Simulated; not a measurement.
# The substitutional impurity Hf_Ga in Ga2O3 (C2/m) at charge −1

How does the lattice of Ga2O3 (C2/m) respond to Hf_Ga at charge −1, and which states lie at the filling edge? The model is a cell of 120 host atoms with 1 Ga taken out and 1 Hf put in.

Main program and level: unnamed code; plane-wave PAW DFT, r2SCAN; relaxation and single points of a defect supercell at fixed charge in a uniform background.

## 1. Starting point

The cell holds 120 atoms: 47 Ga, 72 O and 1 Hf. Its edges and angles: a = 12.253 Å, b = 9.117 Å, c = 11.616 Å, α = 90.0°, β = 103.8°, γ = 90.0°. It derives from Ga2O3 (space group C2/m). Nearest the centre at fractional (0.591, 0.500, 0.397): Hf48 at 0.00 Å, O78 at 1.83 Å, O90 at 1.84 Å, O50 at 1.84 Å, O56 at 1.87 Å, Ga88 at 3.04 Å, Ga8 at 3.04 Å, Ga42 at 3.28 Å. The cell carries charge −1.

The host's dielectric constants go in as inputs: (4.07, 4.18, 4.18) for the electrons alone, principal values (10.78, 10.83, 13.86) with the ions, computed on the host (DFPT, PBEsol, on the r2SCAN cell), and a cell off the functional's own equilibrium shifts the ionic part.

The cell's shortest repeat is 9.1 Å.

Spin is on, and the cell's moment is fixed at 2 μB.

## 2. Relaxing the atoms, r2SCAN

Each atom starts 0.05 Å or so off its site in a random direction: a symmetric start keeps its symmetry, and would miss off-centre moves and Jahn–Teller distortions. Forces are taken at one point at (¼, ¼, ¼). The cell holds 1 electron more than the neutral one, with a uniform background that keeps it neutral on the whole. The moment is locked at 2 μB to get this spin state; other moments, where tried, are runs of their own.

File qm1_M2.relax/input.yaml:

```yaml
crystal:
  lattice:
    - [12.25319083, 0.0, -0.00523009]
    - [0.0, 3.03896096, 0.0]
    - [-1.38346229, 0.0, 5.64095242]
  atoms:
    - { symbol: Ga, position: [0.34129147, 0.0, 0.68554557] }
    - { symbol: Ga, position: [0.84129147, 0.5, 0.68554557] }
    - { symbol: Ga, position: [0.15870853, 0.5, 0.31445443] }
    - { symbol: Ga, position: [0.65870853, 0.0, 0.31445443] }
    - { symbol: Ga, position: [0.4094761, 0.5, 0.2051927] }
    - { symbol: Ga, position: [0.9094761, 0.0, 0.2051927] }
    - { symbol: Ga, position: [0.0905239, 0.0, 0.7948073] }
    - { symbol: Ga, position: [0.5905239, 0.5, 0.7948073] }
    - { symbol: O, position: [0.003746, 0.5, 0.74380369] }
    - { symbol: O, position: [0.503746, 0.0, 0.74380369] }
    - { symbol: O, position: [0.496254, 0.0, 0.25619631] }
    - { symbol: O, position: [0.996254, 0.5, 0.25619631] }
    - { symbol: O, position: [0.32666853, 0.5, 0.43647625] }
    - { symbol: O, position: [0.82666853, 0.0, 0.43647625] }
    - { symbol: O, position: [0.17333147, 0.0, 0.56352375] }
    - { symbol: O, position: [0.67333147, 0.5, 0.56352375] }
    - { symbol: O, position: [0.16419004, 0.0, 0.10911846] }
    - { symbol: O, position: [0.66419004, 0.5, 0.10911846] }
    - { symbol: O, position: [0.33580996, 0.5, 0.89088154] }
    - { symbol: O, position: [0.83580996, 0.0, 0.89088154] }
  supercell: [1, 3, 2]
  defects: [{ substitution: { at: 47, symbol: Hf } }]
total_charge: -1
basis:
  ecutwfc: 500
  xc_grid: 2
hamiltonian:
  xc: r2scan
  pseudopotentials: { kind: paw, paw: { folder: soft_1 } }
kpoints:
  mp_grid: { grid: [1, 1, 1], shift: [0.25, 0.25, 0.25] }
magnetization:
  spin_polarized: true
  initial_magnetization: 2
  spin_locking: { lock_magnetization: hard }
scf:
  occupations: { method: fixed }
  max_iter: 100
output:
  forces: true
  charged_corrections:
    epsilon: [4.07, 4.18, 4.18]
    static_epsilon: [[11.02, 0.0, -0.83], [0.0, 10.83, 0.0], [-0.83, 0.0, 13.62]]
relax:
  f_tol: 0.02
  max_steps: 80
  random_displacement: { amplitude: 0.05, seed: 1087 }
checkpoint:
  write: "../qm1_M2.relax.run"
  compress: false
  write_wavefunctions: true
  write_every: 100000
```

On the command line:

```console
$ dft run input.yaml --threads 32 --pin off --max-ram 56524MiB --backend cuda --events-out ev --progress --plain --runs-dir out --max-vram 78GiB
```

Output:

```text
Warning: This run holds its total moment fixed (magnetization.spin_locking.lock_magnetization: hard) and mixes its density by anderson or broyden (scf.mixing.algorithm, typed or taken by auto). Slabs  [...]
Engine: dft, aarch64-unknown-linux-gnu
[...]
Pseudopotential: Ga, paw, valence charge 13, recommended cutoff 500 eV (meta_gga), soft_1/Ga.paw
Pseudopotential: O, paw, valence charge 6, recommended cutoff 500 eV (meta_gga), soft_1/O.paw
Pseudopotential: Hf, paw, valence charge 26, recommended cutoff 500 eV (meta_gga), soft_1/Hf.paw
Functional definition: r2SCAN
[...]
Crystal: 120 atoms, lattice volume = 1260.180 Å³
Basis set: ecut = 500 eV, 32007 PW (Γ), exchange–correlation on 180×144×180 points (8 copies of the dense FFT grid, shifted against one another)
[...]
Functional: x = r2scan, c = r2scan; τ floored in thin density (d = 2e-4 eV/Å³)
SCF iter   1: F=—  HF=-234896.057501 eV  |F-HF|=—  |Δ(HF+E_count)|=         —  Δρ=6.65e-2 (↑6.65e-2 ↓6.53e-2)  dr2=1.62e2  dr2_τ=2.74e0  dr2_m=7.66e-1  M=2.000 μB ∫|m|=2.186 μB  β_m=1.20  ethr=3.10e-3 [...]
[...]
spin=Collinear: Resta preconditioning applied to the charge; magnetization (m = ρ↑ − ρ↓) channel mixes plain (no charge-response kernel on spin).
SCF iter   2: F=—  HF=-234871.857933 eV  |F-HF|=—  |Δ(HF+E_count)|=    2.42e1  Δρ=4.41e-2 (↑4.28e-2 ↓4.41e-2)  dr2=5.61e1  dr2_τ=3.55e-1  dr2_m=3.83e-1  M=2.000 μB ∫|m|=2.127 μB  β_m=1.20  ethr=3.10e- [...]
[...]
SCF 1 converged in 13 iterations: F = -234863.279899 eV  dr2 = 3.97e-6
[...]
SCF 2 converged in 8 iterations: F = -234866.136558 eV  dr2 = 3.89e-5
[...]
SCF 5 converged in 12 iterations: F = -234866.990973 eV  dr2 = 4.52e-8
[...]
SCF 9 converged in 2 iterations: F = -234867.008739 eV  dr2 = 3.00e-8
[...]
```

The job ended after 20 s (1 × NVIDIA GB200 with 32 threads of Arm Neoverse V2, shared host; peak memory 4.2 GiB).

Relaxation path:

| step | energy less that of the first step (eV) | largest force component (eV/Å) |
| --- | --- | --- |
| 1 | 0.0000 | 4.9818 |
| 2 | -2.8567 | 1.1661 |
| 3 | -3.5528 | 0.3542 |
| 4 | -3.4911 | 0.7239 |
| 5 | -3.7111 | 0.1513 |
| 6 | -3.7270 | 0.0829 |
| 7 | -3.7286 | 0.0232 |
| 8 | -3.7288 | 0.0080 |

Relaxation step 4 was tried and not accepted.

The atoms that moved most (Å, from the sites as typed, ahead of the random displacement, the mean shift of all atoms taken out):

| atom | dx | dy | dz | length |
| --- | --- | --- | --- | --- |
| O56 | 0.070 | 0.000 | -0.095 | 0.118 |
| O78 | 0.042 | -0.001 | 0.109 | 0.117 |
| Ga104 | -0.006 | 0.028 | 0.092 | 0.096 |
| Ga64 | -0.006 | -0.028 | 0.092 | 0.096 |
| O60 | -0.072 | 0.028 | -0.020 | 0.080 |
| O90 | -0.017 | 0.078 | 0.004 | 0.079 |
| Ga88 | 0.041 | 0.065 | 0.018 | 0.079 |
| O100 | -0.071 | -0.028 | -0.020 | 0.079 |

The largest force component ends at 0.0080 eV/Å, within the tolerance of 0.02 eV/Å. The energy fell by 3.73 eV, counted from the randomly displaced start.

Neighbours of Hf48 at the end:

| atom | distance (Å) |
| --- | --- |
| O78 | 1.927 |
| O90 | 1.932 |
| O50 | 1.932 |
| O56 | 1.962 |
| Ga88 | 3.100 |
| Ga8 | 3.108 |
| O100 | 3.175 |
| O60 | 3.178 |

## 3. Levels and charges at this geometry

The relaxed structure is kept and the sampling changed to a 2×2×2 shifted mesh. This run also reports how far each state near the gap is spread, and the spin density at the nuclei.

The sampling is now a 2×2×2 shifted mesh.

File qm1_M2.point/input.yaml:

```yaml
crystal:
  checkpoint: "../qm1_M2.relax.run"
  host: checkpoint
total_charge: -1
basis:
  ecutwfc: 500
  xc_grid: 2
hamiltonian:
  xc: r2scan
  pseudopotentials: { kind: paw, paw: { folder: soft_1 } }
kpoints:
  mp_grid: { grid: [2, 2, 2], shift: [0.5, 0.5, 0.5] }
magnetization:
  spin_polarized: true
  initial_magnetization: 2
  spin_locking: { lock_magnetization: hard }
scf:
  occupations: { method: fermi_dirac, width: 0.01 }
  max_iter: 100
output:
  forces: true
  eigenvalues: true
  charged_corrections:
    epsilon: [4.07, 4.18, 4.18]
    static_epsilon: [[11.02, 0.0, -0.83], [0.0, 10.83, 0.0], [-0.83, 0.0, 13.62]]
    defect_position: [0.590524, 0.5, 0.397404]
  eigenstates: { localisation: true }
  populations: true
  efg: {}
checkpoint:
  read: "../qm1_M2.relax.run"
  write: "../qm1_M2.point.run"
  compress: false
  write_wavefunctions: false
  write_every: 100000
```

Output:

```text
[...]
crystal.checkpoint: the structure is that of <dir>, a `relax` run, at its step 8: its result, under r2scan at a charge of -1 e; 120 atoms read, 0 with a starting moment; crystal.structure_sha256 for t [...]
Hf: output.efg is read without spin–orbit coupling, which moves field gradients at and beside such atoms by some per cent and up to a factor of two; PAW files take it under magnetization.noncollinear  [...]
[...]
Crystal: 120 atoms, lattice volume = 1260.180 Å³
Basis set: ecut = 500 eV, 32007 PW (Γ), exchange–correlation on 180×144×180 points (8 copies of the dense FFT grid, shifted against one another)
Bands: 656, of which v1, the nominal top of the filled ones, is band 535 counted from 1 (534 counted from 0)
[...]
k-points: 4 of 8 (time reversal used)
[...]
SCF 1 converged in 8 iterations: F = -234866.997286 eV  dr2 = 6.85e-8
[...]
SCF converged after 8 iterations
[...]
--- Löwdin populations: 120 sites ---
[...]
spilling = 0.002693 (of n_electrons = 1070.000000)
[...]
```

The job ended after 17 s (1 × NVIDIA GB200 with 32 threads; peak memory 5.3 GiB; 4.5 min of CPU time).

Under r2SCAN at a 2×2×2 shifted mesh the largest force component on this structure is 0.04 eV/Å.

From eigenstates.tsv, first k-point; energies on the run's zero. The participation number counts the atoms that a state is spread over, of 120; bands count from 0.

| spin | band | energy (eV) | occupation | participation | largest share on | share |
| --- | --- | --- | --- | --- | --- | --- |
| down | 528 | 7.702 | 1.00 | 15.6 | O69 | 0.11 |
| down | 529 | 7.726 | 1.00 | 41.7 | O79 | 0.05 |
| down | 530 | 7.747 | 1.00 | 16.3 | O11 | 0.13 |
| down | 531 | 7.775 | 1.00 | 27.1 | O69 | 0.09 |
| down | 532 | 7.795 | 1.00 | 23.8 | O12 | 0.08 |
| down | 533 | 7.837 | 1.00 | 49.2 | O37 | 0.04 |
| down | 534 | 11.807 | 0.00 | 116.9 | Ga8 | 0.01 |
| down | 535 | 12.610 | 0.00 | 115.4 | Ga88 | 0.02 |
| down | 536 | 12.770 | 0.00 | 117.2 | Ga68 | 0.01 |
| down | 537 | 13.435 | 0.00 | 86.0 | Hf48 | 0.06 |
| down | 538 | 13.534 | 0.00 | 4.2 | Hf48 | 0.47 |
| up | 531 | 7.752 | 1.00 | 26.8 | O69 | 0.09 |
| up | 532 | 7.771 | 1.00 | 23.2 | O12 | 0.08 |
| up | 533 | 7.812 | 1.00 | 48.8 | O37 | 0.04 |
| up | 534 | 11.738 | 1.00 | 116.7 | Ga8 | 0.01 |
| up | 535 | 12.540 | 1.00 | 114.6 | Ga88 | 0.02 |
| up | 536 | 12.704 | 1.00 | 116.7 | Ga68 | 0.01 |
| up | 537 | 13.368 | 0.00 | 101.7 | Hf48 | 0.03 |
| up | 538 | 13.499 | 0.00 | 3.9 | Hf48 | 0.49 |
| up | 539 | 13.663 | 0.00 | 85.3 | Ga88 | 0.03 |
| up | 540 | 13.772 | 0.00 | 97.9 | Hf48 | 0.03 |
| up | 541 | 13.909 | 0.00 | 32.0 | Hf48 | 0.15 |

Under r2SCAN at the first k-point of a 2×2×2 shifted mesh, the highest filled state is spin up, spread over 117 of 120 atoms, and the lowest empty one, 0.90 eV below it, is spin down, spread over 117 of 120 atoms.

The atoms' spheres hold 1.02 of the 2 μB, none over 0.02 μB.

Isotropic hyperfine couplings from the contact spin densities (Fermi contact term with core polarisation, no dipolar part), the largest:

| atom | isotope | distance from the centre (Å) | contact spin density (e/Å³) | A (MHz) |
| --- | --- | --- | --- | --- |
| Ga88 | 69Ga | 3.11 | 2.40 | 191.4 |
| Ga1 | 69Ga | 5.45 | 2.37 | 188.8 |
| Ga8 | 69Ga | 3.10 | 2.36 | 188.4 |
| Ga24 | 69Ga | 5.43 | 2.23 | 178.1 |
| Ga4 | 69Ga | 5.51 | 2.18 | 173.5 |
| Ga2 | 69Ga | 4.46 | 2.14 | 170.9 |
| Ga82 | 69Ga | 4.47 | 2.14 | 170.8 |
| Ga44 | 69Ga | 3.52 | 2.13 | 169.5 |
| Ga81 | 69Ga | 3.39 | 2.12 | 169.2 |
| Ga84 | 69Ga | 3.52 | 2.12 | 169.0 |

From the caveats of place-levels on the r2SCAN run of this state at a 2×2×2 shifted mesh, each cut to its opening words:

- charge −1 (2 μB): it parts from the run at its places by a charge that spreads by about 5.2 Å along one vector (2.1 Å or more is wide), by its potential at epsilon [4.07, 4.18, [...]
- charge −1 (2 μB): its alignment with the host at atomic sites is doubtful: the mean over the far sites moves by -0.0724 eV from their farther parts to their nearer, more than [...]
- charge −1 (2 μB): its moments are held at its close (magnetization.spin_locking), by a field of 0.531 eV a Bohr magneton, and its energy and levels are of the state that this [...]
- charge −1 (2 μB): flagged: stability check not made

## 4. Outcome

```
charge                                                                 : −1
total moment                                                           : 2.00 μB, locked in the input
energy over the lowest state of this charge, uncorrected               : 0.93 eV
energy gained in the first finished relaxation of this state as set up : 3.73 eV, from the randomly displaced start
largest displacement from the ideal sites                              : 0.12 Å
neighbours of Hf48                                                     : O 1.93, O 1.93, O 1.93, O 1.96, Ga 3.10, Ga 3.11 Å
move of Hf48 off its site                                              : 0.04 Å
highest filled state at the first k-point                              : spin up, spread over 117 of 120 atoms
lowest empty state at the first k-point                                : 0.90 eV below it, spin down, spread over 117 of 120 atoms
```

In words: At charge −1 the cell relaxes by 3.73 eV from its start (a figure that depends in part on that start) in its first finished relaxation; after the last one (r2SCAN) atoms stand up to 0.12 Å from the ideal sites; at the first k-point the highest filled state is spread over 117 of 120 atoms and the lowest empty one lies 0.90 eV below it. place-levels (r2SCAN) holds charge −1 at 0 μB (lowest) and 2 μB (0.93 eV over the lowest), and puts (0/−1) at 3.04 eV (with band filling) (no change of the lowest state) above the valence top, with a gap of 3.04 eV. Another run of this charge, with another spin or start, lies 0.93 eV lower under r2SCAN at a 2×2×2 shifted mesh, so this is not the ground state. The energy fell by 3.729 eV from the randomly displaced start; against the sites as typed, O56 ends farthest off, by 0.12 Å, once the mean shift is taken out. Under r2SCAN the spin or a carrier reads as spread out; as far as it is, those hyperfine couplings shrink as the cell grows and aren't those of a centre alone. What this leaves open: r2SCAN makes the gap too small and tends to spread out bound carriers; spin–orbit coupling, which can matter with heavy atoms, is left out.

[Logs are printed without paths, hosts, clocks, repeated set-up lines and the standing remarks that a program may print on its own settings, such as how far it seeks lower states.]

[Hosts, paths, dates, database ids (printed as entryN), source tags and the programs' standing remarks are cut or masked in the printed files.]

[A defect's name tells the site on which it was built; relaxed atoms can leave that site.]

[For some hosts the program warned that the k-mesh of the response run may be too coarse for force constants and the static dielectric constant; such warnings are not shown here.]
